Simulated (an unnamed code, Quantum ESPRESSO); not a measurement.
# Optical response of a layer of WSeS (model structure), part 3 of 4

A sheet has no bulk dielectric constant, so the results for WSeS (model structure) are given per area. The structure is a model built here, which may or may not match a known phase. The cell is first relaxed with the unnamed code.

Quantum ESPRESSO 7.5; DFT, PBE, plane waves with norm-conserving potentials (PseudoDojo), scalar-relativistic, independent-particle optical response without local fields and without the non-local commutator.

So far. Step 3 (Ground state): There is a gap, 2.00 eV on this mesh (points off the mesh can give less), so no carriers' term is needed.

### Step 4. Ground state with the final occupations

Level of this step: DFT, PBE, plane waves with norm-conserving potentials (PseudoDojo), scalar-relativistic, ground state (Quantum ESPRESSO).

With the gap or the metal settled, the ground state is repeated with the fitting occupations, and the later steps take its density.

Contents of scf.in:

```
&control
  calculation = 'scf'
  prefix = 'x'
  outdir = './tmp'
  pseudo_dir = './'
  verbosity = 'high'
/
&system
  ibrav = 0
  nat = 3
  ntyp = 3
  ecutwfc = 70
  occupations = 'fixed'
/
&electrons
  conv_thr = 1e-09
  electron_maxstep = 100
/
ATOMIC_SPECIES
  W 1.0 W.upf
  Se 1.0 Se.upf
  S 1.0 S.upf
CELL_PARAMETERS angstrom
  3.251918691834 -0.000000002786 0.000000000000
  -1.625959343505 2.816244199563 0.000000000000
  0.000000000000 0.000000000000 19.125000000000
ATOMIC_POSITIONS crystal
  W 1.000000000000 1.000000000000 0.495406683100
  Se 0.333333333333 0.666666666667 0.584978625400
  S 0.333333333333 0.666666666667 0.415021374600
K_POINTS automatic
  8 8 1 0 0 0
```

Run with:

```sh
> mpirun -n 4 pw.x -nk 4 -in scf.in
```

Output:

```text
[banner, memory and clock lines left out]

     using ibrav=0 with symmetry is DISCOURAGED, use correct ibrav instead

     G-vector sticks info

     bravais-lattice index     =            0
     lattice parameter (alat)  =       6.1452  a.u.
     unit-cell volume          =    1181.9743 (a.u.)^3
     number of atoms/cell      =            3
     number of atomic types    =            3
     number of electrons       =        36.00
     number of Kohn-Sham states=           18
     kinetic-energy cutoff     =      70.0000  Ry
     charge density cutoff     =     280.0000  Ry
     scf convergence threshold =      1.0E-09
     mixing beta               =       0.7000
     number of iterations used =            8  plain     mixing
     Exchange-correlation= PBE
                           (   1   4   3   4   0   0   0)

     celldm(1)=   6.145236  celldm(2)=   0.000000  celldm(3)=   0.000000
     celldm(4)=   0.000000  celldm(5)=   0.000000  celldm(6)=   0.000000

     crystal axes: (cart. coord. in units of alat)
               a(1) = (   1.000000  -0.000000   0.000000 )
               a(2) = (  -0.500000   0.866025   0.000000 )
               a(3) = (   0.000000   0.000000   5.881143 )

     reciprocal axes: (cart. coord. in units 2 pi/alat)
               b(1) = (  1.000000  0.577350 -0.000000 )
               b(2) = (  0.000000  1.154701 -0.000000 )
               b(3) = ( -0.000000 -0.000000  0.170035 )

     ./W.upf
     Pseudo is Norm-conserving + core correction, Zval = 14.0
     Generated using ONCVPSP code by D. R. Hamann
     Using radial grid of 1396 points,  8 beta functions with:
                l(1) =   0
                l(2) =   0
                l(3) =   1
                l(4) =   1
                l(5) =   2
                l(6) =   2
                l(7) =   3
                l(8) =   3

     ./Se.upf
     Pseudo is Norm-conserving + core correction, Zval = 16.0
     Generated using ONCVPSP code by D. R. Hamann
     Using radial grid of 1214 points,  6 beta functions with:
                l(1) =   0
                l(2) =   0
                l(3) =   1
                l(4) =   1
                l(5) =   2
                l(6) =   2

     ./S.upf
     Pseudo is Norm-conserving + core correction, Zval =  6.0
     Generated using ONCVPSP code by D. R. Hamann
     Using radial grid of 1146 points,  6 beta functions with:
                l(1) =   0
                l(2) =   0
                l(3) =   1
                l(4) =   1
                l(5) =   2
                l(6) =   2

     atomic species   valence    mass     pseudopotential
     W                14.00     1.00000     W ( 1.00)
     Se               16.00     1.00000     Se( 1.00)
     S                 6.00     1.00000     S ( 1.00)

      6 Sym. Ops. (no inversion) found

                                    s                        frac. trans.

     [... symmetry matrices left out ...]
   Cartesian axes

     site n.     atom                  positions (alat units)
         1        W      tau(   1) = (   0.5000000   0.8660254   2.9135577  )
         2        Se     tau(   2) = (   0.0000000   0.5773503   3.4403432  )
         3        S      tau(   3) = (   0.0000000   0.5773503   2.4408002  )

   Crystallographic axes

     site n.     atom                  positions (cryst. coord.)
         1        W      tau(   1) = (  1.0000000  1.0000000  0.4954067  )
         2        Se     tau(   2) = (  0.3333333  0.6666667  0.5849786  )
         3        S      tau(   3) = (  0.3333333  0.6666667  0.4150214  )

     number of k points=    10
                       cart. coord. in units 2pi/alat
        k(    1) = (   0.0000000   0.0000000   0.0000000), wk =   0.0312500
        k(    2) = (   0.0000000   0.1443376   0.0000000), wk =   0.1875000
        k(    3) = (   0.0000000   0.2886751   0.0000000), wk =   0.1875000
        k(    4) = (   0.0000000   0.4330127   0.0000000), wk =   0.1875000
        k(    5) = (  -0.0000000  -0.5773503   0.0000000), wk =   0.0937500
        k(    6) = (   0.1250000   0.2165064   0.0000000), wk =   0.1875000
        k(    7) = (   0.1250000   0.3608439   0.0000000), wk =   0.3750000
        k(    8) = (   0.1250000   0.5051815   0.0000000), wk =   0.3750000
        k(    9) = (   0.2500000   0.4330127   0.0000000), wk =   0.1875000
        k(   10) = (   0.2500000   0.5773503   0.0000000), wk =   0.1875000

                       cryst. coord.
        k(    1) = (   0.0000000   0.0000000   0.0000000), wk =   0.0312500
        k(    2) = (   0.0000000   0.1250000   0.0000000), wk =   0.1875000
        k(    3) = (   0.0000000   0.2500000   0.0000000), wk =   0.1875000
        k(    4) = (  -0.0000000   0.3750000   0.0000000), wk =   0.1875000
        k(    5) = (   0.0000000  -0.5000000   0.0000000), wk =   0.0937500
        k(    6) = (   0.1250000   0.1250000   0.0000000), wk =   0.1875000
        k(    7) = (   0.1250000   0.2500000   0.0000000), wk =   0.3750000
        k(    8) = (   0.1250000   0.3750000   0.0000000), wk =   0.3750000
        k(    9) = (   0.2500000   0.2500000   0.0000000), wk =   0.1875000
        k(   10) = (   0.2500000   0.3750000   0.0000000), wk =   0.1875000

     Dense  grid:    93661 G-vectors     FFT dimensions: (  36,  36, 200)

     Initial potential from superposition of free atoms

     starting charge      35.9994, renormalised to      36.0000

     negative rho (up, down):  1.842E-05 0.000E+00
     Starting wfcs are   23 randomized atomic wfcs

     Self-consistent Calculation

     iteration #  1     ecut=    70.00 Ry     beta= 0.70
     Davidson diagonalization with overlap

------------------
     ethr =  1.00E-02,  avg # of iterations =  2.0

     Threshold (ethr) on eigenvalues was too large:
     Diagonalizing with lowered threshold

     Davidson diagonalization with overlap

------------------
     ethr =  1.95E-04,  avg # of iterations =  4.0

     negative rho (up, down):  3.105E-06 0.000E+00

     total energy              =    -416.35738302 Ry
     estimated scf accuracy    <       0.09981831 Ry

     iteration #  2     ecut=    70.00 Ry     beta= 0.70
     Davidson diagonalization with overlap

------------------
     ethr =  2.77E-04,  avg # of iterations =  6.4

     negative rho (up, down):  2.020E-06 0.000E+00

[...]
------------------
     ethr =  2.73E-04,  avg # of iterations =  2.8

     total energy              =    -416.39132138 Ry
     estimated scf accuracy    <       0.00954350 Ry

     iteration #  5     ecut=    70.00 Ry     beta= 0.70
     Davidson diagonalization with overlap

------------------
     ethr =  2.65E-05,  avg # of iterations =  5.1

     total energy              =    -416.39513419 Ry
     estimated scf accuracy    <       0.00714768 Ry

     iteration #  6     ecut=    70.00 Ry     beta= 0.70
     Davidson diagonalization with overlap

------------------
     ethr =  1.99E-05,  avg # of iterations =  2.0

     total energy              =    -416.39473089 Ry
     estimated scf accuracy    <       0.00461701 Ry

     iteration #  7     ecut=    70.00 Ry     beta= 0.70
     Davidson diagonalization with overlap

------------------
     ethr =  1.28E-05,  avg # of iterations =  2.8

     total energy              =    -416.39470952 Ry
     estimated scf accuracy    <       0.00109458 Ry

     iteration #  8     ecut=    70.00 Ry     beta= 0.70
     Davidson diagonalization with overlap

------------------
     ethr =  3.04E-06,  avg # of iterations =  5.0

     total energy              =    -416.39505396 Ry
     estimated scf accuracy    <       0.00055878 Ry

     iteration #  9     ecut=    70.00 Ry     beta= 0.70
     Davidson diagonalization with overlap

------------------
     ethr =  1.55E-06,  avg # of iterations =  1.8

     total energy              =    -416.39500355 Ry
     estimated scf accuracy    <       0.00029713 Ry

     iteration # 10     ecut=    70.00 Ry     beta= 0.70
     Davidson diagonalization with overlap

------------------
     ethr =  8.25E-07,  avg # of iterations =  4.5

     total energy              =    -416.39505633 Ry
     estimated scf accuracy    <       0.00001967 Ry

     iteration # 11     ecut=    70.00 Ry     beta= 0.70
     Davidson diagonalization with overlap

------------------
     ethr =  5.46E-08,  avg # of iterations =  4.8

     total energy              =    -416.39505450 Ry
     estimated scf accuracy    <       0.00002680 Ry

     iteration # 12     ecut=    70.00 Ry     beta= 0.70
     Davidson diagonalization with overlap

------------------
     ethr =  5.46E-08,  avg # of iterations =  3.3

     total energy              =    -416.39505706 Ry
     estimated scf accuracy    <       0.00000224 Ry

     iteration # 13     ecut=    70.00 Ry     beta= 0.70
     Davidson diagonalization with overlap

------------------
     ethr =  6.21E-09,  avg # of iterations =  5.4

     total energy              =    -416.39505788 Ry
     estimated scf accuracy    <       0.00000225 Ry

     iteration # 14     ecut=    70.00 Ry     beta= 0.70
     Davidson diagonalization with overlap

------------------
     ethr =  6.21E-09,  avg # of iterations =  1.5

     total energy              =    -416.39505768 Ry
     estimated scf accuracy    <       0.00000125 Ry

     iteration # 15     ecut=    70.00 Ry     beta= 0.70
     Davidson diagonalization with overlap

------------------
     ethr =  3.48E-09,  avg # of iterations =  3.9

     total energy              =    -416.39505783 Ry
     estimated scf accuracy    <       0.00000004 Ry

     iteration # 16     ecut=    70.00 Ry     beta= 0.70
     Davidson diagonalization with overlap

------------------
     ethr =  1.24E-10,  avg # of iterations =  5.1

     total energy              =    -416.39505785 Ry
     estimated scf accuracy    <       0.00000003 Ry

     iteration # 17     ecut=    70.00 Ry     beta= 0.70
     Davidson diagonalization with overlap

------------------
     ethr =  8.33E-11,  avg # of iterations =  1.0

     total energy              =    -416.39505785 Ry
     estimated scf accuracy    <       0.00000002 Ry

     iteration # 18     ecut=    70.00 Ry     beta= 0.70
     Davidson diagonalization with overlap

------------------
     ethr =  6.08E-11,  avg # of iterations =  4.3

     total energy              =    -416.39505785 Ry
     estimated scf accuracy    <          2.2E-09 Ry

     iteration # 19     ecut=    70.00 Ry     beta= 0.70
     Davidson diagonalization with overlap

------------------
     ethr =  6.07E-12,  avg # of iterations =  3.5

     End of self-consistent calculation

          k = 0.0000 0.0000 0.0000 ( 11683 PWs)   bands (ev):

   -73.7651 -47.3209 -47.3209 -47.2798 -47.2798 -47.2652 -37.9909 -37.8574
   -37.8574 -14.4511 -12.9629  -5.8904  -2.3968  -2.3968  -1.9135  -0.9823
    -0.9823   0.2223

     occupation numbers
     1.0000   1.0000   1.0000   1.0000   1.0000   1.0000   1.0000   1.0000
     1.0000   1.0000   1.0000   1.0000   1.0000   1.0000   1.0000   1.0000
     1.0000   1.0000

          k = 0.0000 0.1443 0.0000 ( 11642 PWs)   bands (ev):

   -73.7634 -47.3203 -47.3189 -47.2803 -47.2803 -47.2642 -37.9835 -37.8964
   -37.8665 -14.2144 -12.8572  -5.6003  -3.0412  -2.3116  -2.2390  -1.2717
    -1.0289   0.0923

     occupation numbers
     1.0000   1.0000   1.0000   1.0000   1.0000   1.0000   1.0000   1.0000
     1.0000   1.0000   1.0000   1.0000   1.0000   1.0000   1.0000   1.0000
     1.0000   1.0000

          k = 0.0000 0.2887 0.0000 ( 11686 PWs)   bands (ev):

   -73.7591 -47.3210 -47.3187 -47.2814 -47.2805 -47.2644 -37.9895 -37.9657
   -37.8884 -13.5812 -12.5799  -4.9871  -4.0967  -3.3369  -2.3051  -1.4094
    -1.3207  -0.5079

     occupation numbers
     1.0000   1.0000   1.0000   1.0000   1.0000   1.0000   1.0000   1.0000
     1.0000   1.0000   1.0000   1.0000   1.0000   1.0000   1.0000   1.0000
     1.0000   1.0000

     [... further k points left out ...]

     highest occupied level (ev):     0.2223

!    total energy              =    -416.39505785 Ry
     estimated scf accuracy    <          9.3E-10 Ry

     The total energy is the sum of the following terms:
     one-electron contribution =   -1911.65167505 Ry
     hartree contribution      =     952.81888082 Ry
     xc contribution           =     -87.94762316 Ry
     ewald contribution        =     630.38535954 Ry

     convergence has been achieved in  19 iterations

     XML data file, charge density, pseudopotentials, collected wavefunctions

```

### Step 5. Bands on the whole mesh, 20×20×1

The response needs many more empty bands than the density does.

This step: DFT, PBE, plane waves with norm-conserving potentials (PseudoDojo), scalar-relativistic, bands at fixed density (Quantum ESPRESSO 7.5).

nscf.in, as its differences from scf.in of step 4:

```diff
@@ -1,3 +1,3 @@
 &control
-  calculation = 'scf'
+  calculation = 'nscf'
   prefix = 'x'
@@ -5,3 +5,2 @@
   pseudo_dir = './'
-  verbosity = 'high'
 /
@@ -13,2 +12,5 @@
   occupations = 'fixed'
+  nbnd = 47
+  nosym = .true.
+  noinv = .true.
 /
@@ -17,2 +19,3 @@
   electron_maxstep = 100
+  diago_full_acc = .true.
 /
@@ -31,2 +34,2 @@
 K_POINTS automatic
-  8 8 1 0 0 0
+  20 20 1 0 0 0
```

Run with:

```sh
> mpirun -n 4 pw.x -nk 4 -in nscf.in
```

Output:

```text
[banner, memory and clock lines left out]

     Atomic positions and unit cell read from directory:

     G-vector sticks info

     bravais-lattice index     =            0
     lattice parameter (alat)  =       6.1452  a.u.
     unit-cell volume          =    1181.9743 (a.u.)^3
     number of atoms/cell      =            3
     number of atomic types    =            3
     number of electrons       =        36.00
     number of Kohn-Sham states=           47
     kinetic-energy cutoff     =      70.0000  Ry
     charge density cutoff     =     280.0000  Ry
     Exchange-correlation= PBE
                           (   1   4   3   4   0   0   0)

     celldm(1)=   6.145236  celldm(2)=   0.000000  celldm(3)=   0.000000
     celldm(4)=   0.000000  celldm(5)=   0.000000  celldm(6)=   0.000000

     crystal axes: (cart. coord. in units of alat)
               a(1) = (   1.000000  -0.000000   0.000000 )
               a(2) = (  -0.500000   0.866025   0.000000 )
               a(3) = (   0.000000   0.000000   5.881143 )

     reciprocal axes: (cart. coord. in units 2 pi/alat)
               b(1) = (  1.000000  0.577350 -0.000000 )
               b(2) = (  0.000000  1.154701 -0.000000 )
               b(3) = ( -0.000000 -0.000000  0.170035 )

     ./W.upf
     Pseudo is Norm-conserving + core correction, Zval = 14.0
     Generated using ONCVPSP code by D. R. Hamann
     Using radial grid of 1396 points,  8 beta functions with:
                l(1) =   0
                l(2) =   0
                l(3) =   1
                l(4) =   1
                l(5) =   2
                l(6) =   2
                l(7) =   3
                l(8) =   3

     ./Se.upf
     Pseudo is Norm-conserving + core correction, Zval = 16.0
     Generated using ONCVPSP code by D. R. Hamann
     Using radial grid of 1214 points,  6 beta functions with:
                l(1) =   0
                l(2) =   0
                l(3) =   1
                l(4) =   1
                l(5) =   2
                l(6) =   2

     ./S.upf
     Pseudo is Norm-conserving + core correction, Zval =  6.0
     Generated using ONCVPSP code by D. R. Hamann
     Using radial grid of 1146 points,  6 beta functions with:
                l(1) =   0
                l(2) =   0
                l(3) =   1
                l(4) =   1
                l(5) =   2
                l(6) =   2

     atomic species   valence    mass     pseudopotential
     W                14.00     1.00000     W ( 1.00)
     Se               16.00     1.00000     Se( 1.00)
     S                 6.00     1.00000     S ( 1.00)

     No symmetry found

   Cartesian axes

     site n.     atom                  positions (alat units)
         1        W      tau(   1) = (   0.5000000   0.8660254   2.9135577  )
         2        Se     tau(   2) = (   0.0000000   0.5773503   3.4403432  )
         3        S      tau(   3) = (   0.0000000   0.5773503   2.4408002  )

     number of k points=   400

     Number of k-points >= 100: set verbosity='high' to print them.

     Dense  grid:    93661 G-vectors     FFT dimensions: (  36,  36, 200)

     The potential is recalculated from file :

     Starting wfcs are   23 randomized atomic wfcs +   24 random wfcs

     Band Structure Calculation
     Davidson diagonalization with overlap

     ethr =  2.78E-12,  avg # of iterations = 61.1

     End of band structure calculation

     Number of k-points >= 100: set verbosity='high' to print the bands.

     highest occupied, lowest unoccupied level (ev):     0.2562    2.0296

     XML data file, pseudopotentials, collected wavefunctions

[... left out ...]
ulation
     Davidson diagonalization with overlap

     ethr =  2.78E-12,  avg # of iterations = 61.1

     End of band structure calculation

     Number of k-points >= 100: set verbosity='high' to print the bands.

     highest occupied, lowest unoccupied level (ev):     0.2562    2.0296

     XML data file, pseudopotentials, collected wavefunctions

```

[end of part 3 of 4]

[Machine, clock, banner and «Message from routine» lines are left out of the logs.]

[Logs are printed without paths, hosts, clocks, repeated set-up lines and the standing remarks that a program may print on its own settings, such as how far it seeks lower states.]

[Hosts, paths, dates, database ids (printed as entryN), source tags and the programs' standing remarks are cut or masked in the printed files.]
